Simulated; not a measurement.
# MgF2 (P4_2/mnm): Pb_Mg, q = +1, part 2 of 2

How does the lattice of MgF2 (P4_2/mnm) respond to Pb_Mg at charge +1, and which states lie at the filling edge? The model is a cell of 72 host atoms with 1 Mg taken out and 1 Pb put in.

Plane-wave PAW DFT, PBEsol; relaxation and single points of a defect supercell at fixed charge in a uniform background.

So far: The structure; Relaxation, PBEsol.

### 3. Single point

Level of this step: plane-wave PAW DFT, PBEsol; single point of a charged defect supercell on the structure relaxed with PBEsol; PAW set soft_1.

The relaxed structure is kept and the sampling changed to a 2×2×2 shifted mesh. This run also reports how far each state near the gap is spread, and the spin density at the nuclei.

The sampling is now a 2×2×2 shifted mesh.

Input file qp1_M1.point/input.yaml:

```yaml
crystal:
  checkpoint: "../qp1_M1.relax.run"
  host: checkpoint
total_charge: 1
basis:
  ecutwfc: 420
  xc_grid: 2
hamiltonian:
  xc: pbesol
  pseudopotentials: { kind: paw, paw: { folder: soft_1 }, xc_functional: pbe }
kpoints:
  mp_grid: { grid: [2, 2, 2], shift: [0.5, 0.5, 0.5] }
magnetization:
  spin_polarized: true
  initial_magnetization: 1
  spin_locking: { lock_magnetization: hard }
scf:
  occupations: { method: fermi_dirac, width: 0.01 }
  max_iter: 80
output:
  forces: true
  eigenvalues: true
  charged_corrections:
    epsilon: [2.03, 2.03, 2.06]
    static_epsilon: [5.73, 5.73, 4.84]
    defect_position: [0.5, 0.5, 0.666667]
  eigenstates: { localisation: true }
  populations: true
  efg: {}
  band_densities: [{ bands: [v1, v1] }, { bands: [c1, c1] }]
  write_density: true
  write_potential: true
  volumetric_format: npy
checkpoint:
  read: "../qp1_M1.relax.run"
  write: "../qp1_M1.point.run"
  compress: false
  write_wavefunctions: false
  write_every: 100000
```

Launch:

```
$ dft run input.yaml --threads 4 --pin off --max-ram 7536MiB --backend cpu --events-out ev --progress --plain --runs-dir out
```

Numbers of over 12 decimals in the logs are rounded to 6 here.

The program printed:

```text
[...]
crystal.checkpoint: the structure is that of <dir>, a `relax` run, at its step 5: its result, under pbesol at a charge of 1 e; 72 atoms read, 0 with a starting moment; crystal.structure_sha256 for this input is
Pb: output.efg is read without spin–orbit coupling, which moves field gradients at and beside such atoms by some per cent and up to a factor of two; PAW files take it under magnetization.noncollinear and magnetization.spin_orbit
[...]
Crystal: 72 atoms, lattice volume = 791.292 Å³
Basis set: ecut = 420 eV, 15483 PW (Γ), exchange–correlation on 128×128×128 points (8 copies of the dense FFT grid, shifted against one another)
Bands: 362, of which v1, the nominal top of the filled ones, is band 290 counted from 1 (289 counted from 0)
Symmetry: 1 space group operations
[...]
k-points: 4 of 8 (time reversal used)
[...]
Stability of the state it starts from, as read at its close in the collinear treatment: not read negative (Ritz values of 1 − χ₀K, real part plus size of imaginary part, from 1.0 to 1.3, by its mixing steps under no symmetry); [...]
Starting moments: Σ|m| = 1 μB on 72 of 72 sites; this step starts from the density that it was given
[...]
iter 1 solved again at ethr=4.88e-8 eV; its pass at ethr=3.10e-3 eV (dr2=2.83e-4 eV) is discarded
[...]
SCF iter   5: F=-94275.033097 eV  HF=-94275.033097 eV  |F-HF|=1.48e-9  |Δ(HF+E_count)|=  7.13e-10  Δρ=4.26e-7 (↑4.26e-7 ↓3.73e-7)  dr2=3.06e-9  dr2_m=1.45e-10  M=1.000 μB ∫|m|=1.161 μB  ethr=1.76e-12  ⟨swp⟩=7.0  Hψ=14638  notcnv=0
SCF 1 converged in 5 iterations: F = -94275.033097 eV  dr2 = 3.06e-9
[...]
SCF converged after 5 iterations
Magnetization: 1.0000 μB (290.0000 up, 289.0000 down)
Absolute magnetization: 1.0626 μB (∫|ρ↑−ρ↓|, with the PAW one-centre terms)
[...]
Per-site moments (μB) at R_I (Å): [(1.1978064764587339e-5, 0.818898), (3.590948370100897e-6, 0.812014), (0.000478748, 0.824177), [... 69 left out ...]
Free energy (F): -94275.033097 eV
[...]
Internal energy: -94275.033097 eV  (E = F + TS)
E sigma→0 (E₀):  -94275.033097 eV
Fermi energy:    4.395575 (↑ 7.038324, ↓ 3.545441) eV
[...]
--- Forces (eV/Å), atoms counted from 1 ---
  atom   1  Mg     0.00126895     0.00023889     0.00116233
  atom   2  Mg     0.00004354    -0.00047728    -0.00159999
  [... 12 atoms left out ...]
  atom  15  F      0.00385717     0.00381933    -0.00027150
  [... 12 atoms left out ...]
  atom  28  F     -0.00178003     0.00192595    -0.00029283
  [... 5 atoms left out ...]
  atom  34  F     -0.00203049     0.00076709    -0.00039655
  [... 13 atoms left out ...]
  atom  48  F      0.00183312    -0.00102016    -0.00049051
  [... 2 atoms left out ...]
  atom  51  F      0.00056382    -0.00027191    -0.00009204
  [... 2 atoms left out ...]
  atom  54  F      0.00132021    -0.00183132     0.00013829
  [... 1 atom left out ...]
  atom  56  Mg    -0.00008588     0.00124130    -0.00228980
  [... 5 atoms left out ...]
  atom  62  Mg    -0.00121473    -0.00084532     0.00173690
  [... 5 atoms left out ...]
  atom  68  Pb     0.00051849    -0.00078417    -0.00054621
  [... 2 atoms left out ...]
  atom  71  F     -0.00394554    -0.00230525    -0.00032883
  [... 1 atom left out ...]
  max |Σ_I F_I| component: 3.22e-6 eV/Å
--- PAW observables at the nuclei: V_zz in 10²¹ V/m², potentials from the cell's mean, atoms counted from 1 ---
  [... 28 lines on atoms farther from the defect left out ...]
  atom  15  F  V_zz =    +7.685113   η = 0.8839   by run symmetry: allowed
            electrostatic potential = -735.054020 V   contact ρ = 3116.517129 e/Å³   contact ρ_s (e/Å³): all electrons +0.690403, valence +0.903339
  [... 24 lines on atoms farther from the defect left out ...]
  atom  28  F  V_zz =    -7.568726   η = 0.7997   by run symmetry: allowed
[...]
atom  34  F  V_zz =    -7.568093   η = 0.7993   by run symmetry: allowed
[...]
atom  48  F  V_zz =    -7.563543   η = 0.8017   by run symmetry: allowed
[...]
atom  51  F  V_zz =    -4.203351   η = 0.3170   by run symmetry: allowed
[...]
atom  54  F  V_zz =    -7.566042   η = 0.8014   by run symmetry: allowed
[...]
atom  56  Mg V_zz =    -0.040033   η = 0.4344   by run symmetry: allowed
[...]
atom  62  Mg V_zz =    -0.039770   η = 0.4286   by run symmetry: allowed
[...]
atom  68  Pb V_zz =   +14.911176   η = 0.2941   by run symmetry: allowed
[...]
atom  71  F  V_zz =    +7.684551   η = 0.8840   by run symmetry: allowed
[...]
F Makov-Payne    = n/a  (the rows are of the electrons' constant alone; dft place-levels tells what screens the charge)
[...]
--- Band table (eV; the first three rows and the last of 8) ---
[...]
[... further k-points left out ...]
--- Löwdin populations: 72 sites ---
  site symbol       q [e]    m [muB]
     0     Mg      8.3424    -0.0000
     1     Mg      8.3411    -0.0000
  [... 12 atoms left out ...]
    14      F      7.6099     0.0887
  [... 12 atoms left out ...]
    27      F      7.6140     0.0873
  [... 5 atoms left out ...]
    33      F      7.6140     0.0873
  [... 13 atoms left out ...]
    47      F      7.6145     0.0866
  [... 2 atoms left out ...]
    50      F      7.7681     0.0007
  [... 2 atoms left out ...]
    53      F      7.6144     0.0866
  [... 1 atom left out ...]
    55     Mg      8.3386     0.0024
  [... 5 atoms left out ...]
    61     Mg      8.3386     0.0024
  [... 5 atoms left out ...]
    67     Pb     12.5598     0.4207
  [... 2 atoms left out ...]
    70      F      7.6099     0.0887
  [... 1 atom left out ...]
  spilling = 0.004208 (of n_electrons = 579.000000)
--- Band densities, each state counted as filled ---
  window                                       electrons  max residual (eV)  cut levels
  bands: [v1, v1]                    1.000000 + 1.000000             1.9e-4           0
  bands: [c1, c1]                    1.000000 + 1.000000             1.8e-4           0
```

Elapsed: 3.8 min, on 4 threads of Arm Neoverse V1, shared host; peak memory 5.3 GiB; 15 min of CPU time.

Under PBEsol at a 2×2×2 shifted mesh the largest force component on this structure is 0.00 eV/Å.

States next to the filling edge at the first k-point, on the run's own zero (eigenstates.tsv). The participation number counts the atoms that a state is spread over, of 72; bands count from 0.

```tsv
spin	band	energy (eV)	occupation	participation	largest share on	share
down	283	2.205	1.00	24.9	F21	0.05
down	284	2.222	1.00	27.2	F24	0.07
down	285	2.268	1.00	33.7	F16	0.05
down	286	2.292	1.00	20.3	F60	0.08
down	287	2.345	1.00	19.0	F58	0.07
down	288	2.503	1.00	33.0	F4	0.05
down	289	4.588	0.00	6.1	Pb68	0.32
down	290	10.158	0.00	65.3	Pb68	0.04
down	291	10.229	0.00	7.9	Pb68	0.30
down	292	10.824	0.00	18.9	Pb68	0.16
down	293	11.258	0.00	11.9	Pb68	0.22
up	284	2.216	1.00	27.8	F24	0.07
up	285	2.263	1.00	33.3	F16	0.05
up	286	2.290	1.00	20.2	F60	0.08
up	287	2.340	1.00	19.0	F58	0.07
up	288	2.498	1.00	32.9	F4	0.05
up	289	4.205	1.00	6.2	Pb68	0.32
up	290	9.985	0.00	6.8	Pb68	0.34
up	291	10.121	0.00	58.2	Pb68	0.06
up	292	10.687	0.00	14.6	Pb68	0.19
up	293	11.081	0.00	12.0	Pb68	0.23
up	294	11.624	0.00	53.5	Pb68	0.05
```

Under PBEsol at the first k-point of a 2×2×2 shifted mesh, the highest filled state is spin up, spread over 6 of 72 atoms, and the lowest empty one, 0.38 eV above it, is spin down, spread over 6 of 72 atoms.

Valence electrons by atom (Löwdin), nearest atoms first, with the excess over far atoms of the same element, which can also hold differences between inequivalent host sites (the log counts sites from 0):

```tsv
atom	distance from the centre (Å)	electrons	excess
Pb68	0.01	12.560	-
F71	2.18	7.610	-0.164
F15	2.18	7.610	-0.164
F54	2.21	7.614	-0.160
F48	2.21	7.615	-0.160
F34	2.22	7.614	-0.160
F28	2.22	7.614	-0.160
Mg56	3.16	8.339	-0.003
```

The largest moments in the atoms' spheres: Pb68 0.17, F15 0.09, F71 0.09, F28 0.09, F34 0.09, F54 0.09 μB.

Contact couplings A = (2/3) μ0 ge μB gN μN ρs / (2S h), for each element's most abundant magnetic isotope:

```tsv
atom	isotope	distance from the centre (Å)	contact spin density (e/Å³)	A (MHz)
Pb68	207Pb	0.01	320	44969.8
F15	19F	2.18	0.690	430.5
F71	19F	2.18	0.690	430.0
F34	19F	2.22	0.546	340.5
F28	19F	2.22	0.546	340.5
F54	19F	2.21	0.543	338.4
F48	19F	2.21	0.543	338.3
F17	19F	4.62	0.0275	17.1
F69	19F	4.61	0.0275	17.1
F22	19F	4.78	0.00782	4.9
```

Spin density in the ab plane at fractional z = 0.667, through the centre, with atoms of Mg and F and Pb within 0.45 Å of it.

Values in e/Å³, 13 rows by 16 columns, each cell a mean:
```
 0.00  0.00  0.00  0.00  0.00  0.00  0.00  0.00  0.00  0.00  0.00  0.00  0.00  0.00  0.00  0.00
 0.00  0.00  0.00  0.00  0.00  0.00  0.00  0.00  0.00  0.00  0.00  0.00  0.00  0.01  0.01  0.00
 0.00  0.00  0.00  0.00  0.00  0.00  0.00  0.00  0.00  0.00  0.00  0.00  0.00  0.01  0.00  0.00
 0.00  0.00  0.00  0.00  0.00  0.00  0.00  0.00  0.00  0.00  0.03  0.07  0.01  0.00  0.00  0.00
 0.00  0.00  0.00  0.00  0.00  0.00  0.01  0.02  0.02  0.02  0.22  0.05  0.00  0.00  0.00  0.00
 0.00  0.00  0.00  0.00  0.00  0.01  0.04  0.04  0.02  0.03  0.01  0.00  0.00  0.00  0.00  0.00
 0.00  0.00  0.00  0.00  0.00  0.01  0.05 -0.05 -0.13  0.06  0.02  0.00  0.00  0.00  0.00  0.00
 0.00  0.00  0.00  0.00  0.00  0.03  0.02  0.04  0.05  0.04  0.01  0.00  0.00  0.00  0.00  0.00
 0.00  0.00  0.00  0.00  0.04  0.21  0.07  0.00  0.01  0.01  0.00  0.00  0.00  0.00  0.00  0.00
 0.00  0.00  0.00  0.00  0.02  0.03  0.00  0.00  0.00  0.00  0.00  0.00  0.00  0.00  0.00  0.00
 0.00  0.00  0.01  0.00  0.00  0.00  0.00  0.00  0.00  0.00  0.00  0.00  0.00  0.00  0.00  0.00
 0.00  0.00  0.01  0.00  0.00  0.00  0.00  0.00  0.00  0.00  0.00  0.00  0.00  0.00  0.00  0.00
 0.00  0.00  0.00  0.00  0.00  0.00  0.00  0.00  0.00  0.00  0.00  0.00  0.00  0.00  0.00  0.00
```
Columns run along a (9.3 Å), rows up along b (9.3 Å). Atoms in or near the plane, at fractional coordinates: Mg at (0.00, 0.00), F at (0.33, 0.33), F at (0.15, 0.15), Mg at (0.00, 0.50), F at (0.35, 0.84), F at (0.16, 0.65), Mg at (0.50, 0.00), F at (0.84, 0.35), F at (0.65, 0.16), Pb at (0.50, 0.50), F at (0.85, 0.85), F at (0.67, 0.67).

Electrostatic potential energy in the ab plane at fractional z = 0.667, through the centre, with atoms of Mg and F and Pb within 0.45 Å of it. With pseudopotentials it is smooth inside the atoms' cores, unlike the true potential.

Ten even steps from '_' (-44 eV) to '@' (11 eV), each cell a mean:
```
__..**%%@@@@@@@@@@@@%%==____..##@@@@@@@@@@@@@@%%==__
==**%%@@@@@@@@@@@@%%%%##++==**%%@@@@@@@@@@%%##%%##++
%%%%@@@@@@@@@@%%==::==%%%%%%%%@@@@@@@@@@%%--..--%%%%
@@@@@@@@@@@@@@**..__::%%@@@@@@@@@@@@@@@@##..__::##@@
@@@@@@@@@@@@@@%%--::==@@@@@@@@@@@@@@@@@@%%==--++@@@@
@@@@@@@@@@@@@@@@%%%%@@@@@@@@@@@@@@@@@@@@@@@@@@@@@@@@
@@@@@@##**##@@@@@@@@@@@@@@@@@@@@++--++%%@@@@@@@@@@@@
@@@@##::..--%%@@@@@@@@@@@@@@@@%%::__..**@@@@@@@@@@@@
@@@@**..__::%%@@@@@@@@%%%%%%%%%%--..::##@@@@@@@@@@@@
##%%%%++==**@@@@@@@@%%**==--++####**##@@@@@@@@@@%%##
..--##%%@@@@@@@@@@%%**::......==%%@@@@@@@@@@@@%%**..
____**%%@@@@@@@@@@%%++..::::..::##@@@@@@@@@@@@%%--__
__..**%%@@@@@@@@@@%%**....::..--##@@@@@@@@@@@@%%==__
==**%%@@@@@@@@@@%%%%##==::..::**%%@@@@@@@@####%%##++
%%%%@@@@@@@@@@##----**##****##%%@@@@@@@@##::..==%%%%
@@@@@@@@@@@@@@==____==%%@@%%@@@@@@@@@@@@++..__--%%@@
@@@@@@@@@@@@@@++....**@@@@@@@@@@@@@@@@@@##==--**@@@@
@@@@@@@@@@@@@@%%####@@@@@@@@@@@@@@@@@@@@@@@@@@@@@@@@
@@@@@@##**%%@@@@@@@@@@@@@@@@@@%%++++##@@@@@@@@@@@@@@
@@@@**::..==@@@@@@@@@@@@@@@@@@++....==%%@@@@@@@@@@@@
@@@@++..__--@@@@@@@@@@@@@@@@@@++....==@@@@@@@@@@@@@@
##%%##====##@@@@@@@@@@%%####%%%%++++%%@@@@@@@@@@%%##
..--##@@@@@@@@@@@@@@%%**::..--##@@@@@@@@@@@@@@%%**..
____**%%@@@@@@@@@@@@%%--______**%%@@@@@@@@@@@@%%--__
```
Columns run along a (9.3 Å; values clipped at the 3rd and 97th percentile), rows up along b (9.3 Å). Atoms in or near the plane, at fractional coordinates: Mg at (0.00, 0.00), F at (0.33, 0.33), F at (0.15, 0.15), Mg at (0.00, 0.50), F at (0.35, 0.84), F at (0.16, 0.65), Mg at (0.50, 0.00), F at (0.84, 0.35), F at (0.65, 0.16), Pb at (0.50, 0.50), F at (0.85, 0.85), F at (0.67, 0.67).

Valence density in the ab plane at fractional z = 0.667, through the centre, with atoms of Mg and F and Pb within 0.45 Å of it. It is the smooth field of the valence electrons, not physical close to the nuclei.

Ten steps, logarithmic in the rise over the least value, from '0' (0 e/Å³) to '9' (23 e/Å³), each cell a mean:
```
86100000000388610000001137
31000001232123100000134322
00000013575210000001367631
00000014787310000001478731
00000013675200000001256520
00011111332100001221122200
00234310000000024652100000
01367631000000137874100000
01478631000011136763100000
11356420001234323431000000
74122100002466532110000026
97200000002577641000000048
86100000012567641000011137
42000001222355421000234313
00000014663222110001477520
00000025885210000001488620
00000025774100000001366410
00011112442000011211122100
00244311110000135531000000
01477520000000147852000000
02578620000000147752000000
11355310000001124431000000
64122100000156411110000025
97200000000499710000000049
```
Columns run along a (9.3 Å), rows up along b (9.3 Å). Atoms in or near the plane, at fractional coordinates: Mg at (0.00, 0.00), F at (0.33, 0.33), F at (0.15, 0.15), Mg at (0.00, 0.50), F at (0.35, 0.84), F at (0.16, 0.65), Mg at (0.50, 0.00), F at (0.84, 0.35), F at (0.65, 0.16), Pb at (0.50, 0.50), F at (0.85, 0.85), F at (0.67, 0.67).

From the caveats of place-levels on the PBEsol run of this state at a 2×2×2 shifted mesh, each cut to its opening words:

- charge +1 (1 μB): its alignment with the host at atomic sites is doubtful: the mean over the far sites moves by +0.0879 eV from their farther parts to their nearer, more than [...]
- charge +1 (1 μB): its displacements don't fall off away from the defect: farther atoms stand 0.033 Å off the host's places
- charge +1 (1 μB): flagged: stability check not made

### 4. Summary of results

- charge: +1
- total moment: 1.00 μB, locked in the input
- energy gained in the first finished relaxation of this state as set up: 3.35 eV, from the randomly displaced start
- largest displacement from the ideal sites: 0.22 Å
- neighbours of Pb68: F 2.18, F 2.18, F 2.21, F 2.21, F 2.21, F 2.21 Å
- correction by place-levels, image charge and alignment (PBEsol): 0.71 eV
- move of Pb68 off its site: 0.00 Å
- highest filled state at the first k-point: spin up, spread over 6 of 72 atoms
- lowest empty state at the first k-point: 0.38 eV above it, spin down, spread over 6 of 72 atoms
- largest moment in an atom's sphere: 0.17 μB on Pb68
- largest contact hyperfine coupling: 44970 MHz (207Pb, Pb68)

In words: At charge +1 the cell relaxes by 3.35 eV from its start (a figure that depends in part on that start) in its first finished relaxation; after the last one (PBEsol) atoms stand up to 0.22 Å from the ideal sites; at the first k-point the highest filled state is spread over 6 of 72 atoms and the lowest empty one lies 0.38 eV above it. place-levels (PBEsol) holds charge +1 at 1 μB, and puts (+1/0) at 1.50 eV above the valence top, with a gap of 6.89 eV. The energy fell by 3.355 eV from the randomly displaced start; against the sites as typed, F34 ends farthest off, by 0.22 Å, once the mean shift is taken out. Against a neutral run at the same places, place-levels reads the difference in charge as narrow (1.31 Å where it is widest against the cell, wide from 1.59 Å); the carrier so read can be that of either run. Limits: PBEsol makes the gap too small and tends to spread out bound carriers; spin–orbit coupling, which can matter with heavy atoms, is left out.

[Logs are printed without paths, hosts, clocks, repeated set-up lines and the standing remarks that a program may print on its own settings, such as how far it seeks lower states.]

[Hosts, paths, dates, database ids (printed as entryN), source tags and the programs' standing remarks are cut or masked in the printed files.]

[A defect's name tells the site on which it was built; relaxed atoms can leave that site.]

[For some hosts the program warned that the k-mesh of the response run may be too coarse for force constants and the static dielectric constant; such warnings are not shown here.]
